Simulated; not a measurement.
# Ca_Mg in MgF2 (P4_2/mnm), charge 0, part 2 of 2

Wanted: the geometry of Ca_Mg at charge 0 in MgF2 (P4_2/mnm), and the states that it brings. We take a cell of 72 host atoms with 1 Mg taken out and 1 Ca put in.

Plane-wave PAW DFT, PBEsol; relaxation and single points of a defect supercell.

So far: Starting point; Relaxation, PBEsol.

## (3) Levels and charges at this geometry

Level of this step: plane-wave PAW DFT, PBEsol; single point of a neutral defect supercell on the structure relaxed with PBEsol; PAW set soft_1.

Defect states can disperse in a cell of this size, so the energy is taken again at a 2×2×2 shifted mesh, on the relaxed structure. This run also reports how far each state near the gap is spread.

The sampling is now a 2×2×2 shifted mesh.

Input file q0.point/input.yaml:

```yaml
crystal:
  checkpoint: "../q0.relax.run"
  host: checkpoint
basis:
  ecutwfc: 420
  xc_grid: 2
hamiltonian:
  xc: pbesol
  pseudopotentials: { kind: paw, paw: { folder: soft_1 }, xc_functional: pbe }
kpoints:
  mp_grid: { grid: [2, 2, 2], shift: [0.5, 0.5, 0.5] }
scf:
  occupations: { method: fermi_dirac, width: 0.01 }
  max_iter: 60
output:
  forces: true
  eigenvalues: true
  charged_corrections:
    epsilon: [2.03, 2.03, 2.06]
    static_epsilon: [5.73, 5.73, 4.84]
    defect_position: [0.5, 0.5, 0.666667]
  eigenstates: { localisation: true }
  populations: true
  band_densities: [{ bands: [v1, v1] }, { bands: [c1, c1] }]
  write_density: true
  write_potential: true
  volumetric_format: npy
  elf: true
checkpoint:
  read: "../q0.relax.run"
  write: "../q0.point.run"
  compress: false
  write_wavefunctions: false
  write_every: 100000
```

Started as:

```console
> dft run input.yaml --threads 4 --pin off --max-ram 7536MiB --backend cpu --events-out ev --progress --plain --runs-dir out
```

Numbers of over 12 decimals in the logs are rounded to 6 here.

What it wrote:

```text
[...]
crystal.checkpoint: the structure is that of <dir>, a `relax` run, at its step 5: its result, under pbesol at a charge of 0 e; 72 atoms read, 0 with a starting moment; crystal.structure_sha256 for this input is
[...]
Crystal: 72 atoms, lattice volume = 791.292 Å³
Basis set: ecut = 420 eV, 15483 PW (Γ), exchange–correlation on 128×128×128 points (8 copies of the dense FFT grid, shifted against one another)
Bands: 360, of which v1, the nominal top of the filled ones, is band 288 counted from 1 (287 counted from 0)
Symmetry: 1 space group operations
[...]
k-points: 4 of 8 (time reversal used)
[...]
SCF iter   3: F=-84313.064150 eV  HF=-84313.064150 eV  |F-HF|=8.70e-9  |Δ(HF+E_count)|=   5.26e-7  Δρ=2.46e-6  dr2=2.39e-8  ethr=1.74e-11  ⟨swp⟩=14.5  Hψ=10122  notcnv=0
SCF 1 converged in 3 iterations: F = -84313.064150 eV  dr2 = 2.39e-8
[...]
SCF converged after 3 iterations
Free energy (F): -84313.064150 eV
[...]
Internal energy: -84313.064150 eV  (E = F + TS)
E sigma→0 (E₀):  -84313.064150 eV
Fermi energy:    6.064730 eV
[...]
--- Forces (eV/Å), atoms counted from 1 ---
  atom   1  Mg    -0.00317070    -0.00319948     0.00052731
  atom   2  Mg    -0.00012967    -0.00095618    -0.00032306
  [... 12 atoms left out ...]
  atom  15  F      0.00247196     0.00080690     0.00006511
  [... 12 atoms left out ...]
  atom  28  F      0.00060899    -0.00278081     0.00028322
  [... 5 atoms left out ...]
  atom  34  F      0.00241743    -0.00102098     0.00005132
  [... 13 atoms left out ...]
  atom  48  F     -0.00149222     0.00242699     0.00098792
  [... 2 atoms left out ...]
  atom  51  F     -0.00068227     0.00084204     0.00051308
  [... 2 atoms left out ...]
  atom  54  F     -0.00112493     0.00198242    -0.00215778
  [... 1 atom left out ...]
  atom  56  Mg    -0.00097285    -0.00167705     0.00262387
  [... 5 atoms left out ...]
  atom  62  Mg     0.00093246    -0.00139870    -0.00259550
  [... 5 atoms left out ...]
  atom  68  Ca    -0.00124681     0.00071595     0.00026852
  [... 2 atoms left out ...]
  atom  71  F     -0.00109527    -0.00168301    -0.00037511
  [... 1 atom left out ...]
  max |Σ_I F_I| component: 1.45e-5 eV/Å
--- Band table (eV) ---
[...]
[... further k-points left out ...]
--- Löwdin populations: 72 sites ---
  site symbol       q [e]
     0     Mg      8.3444
     1     Mg      8.3440
  [... 12 atoms left out ...]
    14      F      7.7764
  [... 12 atoms left out ...]
    27      F      7.7756
  [... 5 atoms left out ...]
    33      F      7.7756
  [... 13 atoms left out ...]
    47      F      7.7756
  [... 2 atoms left out ...]
    50      F      7.7743
  [... 2 atoms left out ...]
    53      F      7.7756
  [... 1 atom left out ...]
    55     Mg      8.3441
  [... 5 atoms left out ...]
    61     Mg      8.3441
  [... 5 atoms left out ...]
    67     Ca      8.2453
  [... 2 atoms left out ...]
    70      F      7.7764
  [... 1 atom left out ...]
  spilling = 0.004496 (of n_electrons = 576.000000)
--- Band densities, each state counted as filled ---
  window                                       electrons  max residual (eV)  cut levels
  bands: [v1, v1]                               2.000000            9.9e-10           0
  bands: [c1, c1]                               2.000000             2.7e-4           0
```

It took 98 s on 4 threads of Arm Neoverse V1, shared host; peak memory 4.9 GiB.

In the SCF lines HF is the Harris–Foulkes energy and dr2 the Hartree energy of the density residual, in eV; the loop may stop once dr2 is under the threshold and the program's other checks hold. Hψ counts applications of the Hamiltonian.

Under PBEsol at a 2×2×2 shifted mesh the largest force component on this structure is 0.01 eV/Å.

States next to the filling edge at the first k-point, on the run's own zero (eigenstates.tsv). The participation number counts the atoms that a state is spread over, of 72; bands count from 0.

| spin | band | energy (eV) | occupation | participation | largest share on | share |
| --- | --- | --- | --- | --- | --- | --- |
| both | 282 | 1.968 | 2.00 | 31.6 | F27 | 0.05 |
| both | 283 | 1.971 | 2.00 | 31.8 | F45 | 0.06 |
| both | 284 | 2.025 | 2.00 | 23.7 | F9 | 0.10 |
| both | 285 | 2.042 | 2.00 | 34.3 | F3 | 0.07 |
| both | 286 | 2.059 | 2.00 | 25.4 | F29 | 0.06 |
| both | 287 | 2.249 | 2.00 | 43.7 | F6 | 0.03 |
| both | 288 | 9.880 | 0.00 | 70.3 | F51 | 0.02 |
| both | 289 | 11.084 | 0.00 | 55.1 | F51 | 0.03 |
| both | 290 | 11.133 | 0.00 | 53.9 | F3 | 0.03 |
| both | 291 | 11.184 | 0.00 | 58.9 | Ca68 | 0.05 |
| both | 292 | 11.785 | 0.00 | 3.0 | Ca68 | 0.57 |

Under PBEsol at the first k-point of a 2×2×2 shifted mesh, the highest filled state is spread over 44 of 72 atoms, and the lowest empty one, 7.63 eV above it, is spread over 70 of 72 atoms.

Löwdin populations of the atoms near the centre, and their excess over far atoms of the same element, which can also hold differences between inequivalent host sites (the log counts sites from 0):

| atom | distance from the centre (Å) | electrons | excess |
| --- | --- | --- | --- |
| Ca68 | 0.01 | 8.245 | - |
| F71 | 2.15 | 7.776 | 0.000 |
| F15 | 2.15 | 7.776 | 0.000 |
| F54 | 2.18 | 7.776 | -0.001 |
| F34 | 2.19 | 7.776 | -0.001 |
| F48 | 2.19 | 7.776 | -0.001 |
| F28 | 2.19 | 7.776 | -0.001 |
| Mg56 | 3.11 | 8.344 | 0.000 |

Smooth density of the highest filled band in the ab plane at fractional z = 0.667, through the centre, with atoms of Mg and F and Ca within 0.45 Å of it.

Ten steps, logarithmic in the rise over the least value, from '0' (0.000 Å⁻³) to '9' (0.061 Å⁻³), each cell a mean:
```
00000001110000000000121000
00000013441000000001355200
00000025882100000002598321
00000025898410000001479952
00000001488410000000138741
01122000244210013210014421
02465100011100146620001100
02698531000000148864100000
02579841000000124885100000
00137641000000002553100000
00013320000000000221000000
00000100000000000000000000
00000001100000000000121000
00000013320000000002454100
00000026751000000003697420
00000036985200000002589841
00000012696310000001148741
01221000354200123200024321
02464000111000257510001100
13797420000000369852000000
02589741000000247984100000
00158631000000004763100000
00023310000000002321000000
00001100000000000000000000
```
Columns run along a (9.3 Å), rows up along b (9.3 Å). Atoms in or near the plane, at fractional coordinates: Mg at (0.00, 0.00), F at (0.34, 0.34), F at (0.15, 0.15), Mg at (0.00, 0.50), F at (0.35, 0.84), F at (0.15, 0.65), Mg at (0.50, 0.00), F at (0.84, 0.35), F at (0.65, 0.16), Ca at (0.50, 0.50), F at (0.85, 0.85), F at (0.66, 0.66).

Smooth density of the lowest empty band in the ab plane at fractional z = 0.667, through the centre, with atoms of Mg and F and Ca within 0.45 Å of it.

Values in units of 1e-2 Å⁻³, 13 rows by 16 columns, each cell a mean:
```
0.3 0.4 0.4 0.4 0.2 0.2 0.2 0.2 0.3 0.4 0.4 0.3 0.2 0.1 0.1 0.2
0.4 0.4 0.4 0.3 0.1 1.5 0.6 0.2 0.4 0.4 0.4 0.3 0.1 1.5 0.8 0.1
0.4 0.4 0.3 0.3 0.1 0.8 0.4 0.2 0.3 0.3 0.2 0.2 0.1 0.5 0.3 0.2
0.3 0.1 0.4 0.2 0.2 0.3 0.3 0.3 0.3 0.1 0.5 0.3 0.1 0.2 0.3 0.3
0.3 0.2 2.1 0.6 0.2 0.4 0.4 0.4 0.2 0.1 1.0 0.7 0.1 0.3 0.4 0.4
0.3 0.2 0.2 0.1 0.3 0.4 0.4 0.2 0.1 0.0 0.1 0.1 0.3 0.4 0.4 0.3
0.3 0.3 0.4 0.3 0.3 0.3 0.1 0.3 0.4 0.1 0.3 0.3 0.3 0.3 0.3 0.3
0.4 0.4 0.4 0.3 0.1 0.1 0.0 0.1 0.2 0.4 0.4 0.3 0.1 0.5 0.2 0.2
0.4 0.4 0.3 0.2 0.3 1.6 0.3 0.2 0.3 0.4 0.4 0.3 0.2 2.0 0.6 0.2
0.3 0.2 0.1 0.1 0.1 0.2 0.1 0.3 0.3 0.2 0.2 0.2 0.2 0.2 0.1 0.3
0.2 0.2 1.3 0.2 0.2 0.3 0.3 0.4 0.3 0.2 1.7 0.4 0.2 0.4 0.4 0.4
0.2 0.2 1.1 0.2 0.2 0.4 0.4 0.4 0.3 0.2 0.9 0.2 0.3 0.4 0.4 0.4
0.2 0.2 0.2 0.2 0.3 0.4 0.4 0.3 0.3 0.3 0.3 0.3 0.3 0.4 0.4 0.3
```
Columns run along a (9.3 Å), rows up along b (9.3 Å). Atoms in or near the plane, at fractional coordinates: Mg at (0.00, 0.00), F at (0.34, 0.34), F at (0.15, 0.15), Mg at (0.00, 0.50), F at (0.35, 0.84), F at (0.15, 0.65), Mg at (0.50, 0.00), F at (0.84, 0.35), F at (0.65, 0.16), Ca at (0.50, 0.50), F at (0.85, 0.85), F at (0.66, 0.66).

ELF in the ab plane at fractional z = 0.667, through the centre, with atoms of Mg and F and Ca within 0.45 Å of it. It is the smooth field of the valence electrons, not physical close to the nuclei.

Ten even steps from '0' (0.01) to '9' (0.84), each cell a mean:
```
23000001231133300000134113
20000015887112000001689721
00000048989710000003898972
00000058869830000004886884
00000027989730000101699973
00244203787410036641157630
03789730122000379986101100
05987972000000488788300000
05987983000000179898300000
02799962000366327986100000
32257530002899941442000013
13101100004999981000000022
23000001212899971000243113
21000026762489830002688721
00000058997223200005998961
00000169779610000015977983
00000058889610000003799972
00243115887300135521367630
03788621332000489973012100
16988961000001698797100000
16977971000001598797200000
02799951000000179985100000
32267520000133215641000013
13101000000221300000000022
```
Columns run along a (9.3 Å), rows up along b (9.3 Å). Atoms in or near the plane, at fractional coordinates: Mg at (0.00, 0.00), F at (0.34, 0.34), F at (0.15, 0.15), Mg at (0.00, 0.50), F at (0.35, 0.84), F at (0.15, 0.65), Mg at (0.50, 0.00), F at (0.84, 0.35), F at (0.65, 0.16), Ca at (0.50, 0.50), F at (0.85, 0.85), F at (0.66, 0.66).

## (4) Outcome

```yaml
charge: 0
total_moment: none, the run has no spin polarisation
energy_gained_in_the_first_finished_relaxation_of_this_state_as_set_up: 2.16 eV, from the randomly displaced start
largest_displacement_from_the_ideal_sites: 0.20 Å
neighbours_of_ca68: F 2.15, F 2.15, F 2.19, F 2.19, F 2.19, F 2.19 Å
move_of_ca68_off_its_site: 0.00 Å
highest_filled_state_at_the_first_k_point: spread over 44 of 72 atoms
lowest_empty_state_at_the_first_k_point: 7.63 eV above it, spread over 70 of 72 atoms
```

**Reading.** At charge 0 the cell relaxes by 2.16 eV from its start (a figure that depends in part on that start) in its first finished relaxation; after the last one (PBEsol) atoms stand up to 0.20 Å from the ideal sites; at the first k-point the highest filled state is spread over 44 of 72 atoms and the lowest empty one lies 7.63 eV above it. place-levels (PBEsol) holds charge 0 at 0 μB, and puts (+1/0) at 0.00 eV (with band filling) and (0/−1) at 6.93 eV (with band filling) above the valence top, with a gap of 6.89 eV. The energy fell by 2.163 eV from the randomly displaced start; against the sites as typed, F54 ends farthest off, by 0.20 Å, once the mean shift is taken out. What this leaves open: PBEsol makes the gap too small and tends to spread out bound carriers.

[Logs are printed without paths, hosts, clocks, repeated set-up lines and the standing remarks that a program may print on its own settings, such as how far it seeks lower states.]

[Hosts, paths, dates, database ids (printed as entryN), source tags and the programs' standing remarks are cut or masked in the printed files.]

[A defect's name tells the site on which it was built; relaxed atoms can leave that site.]

[For some hosts the program warned that the k-mesh of the response run may be too coarse for force constants and the static dielectric constant; such warnings are not shown here.]
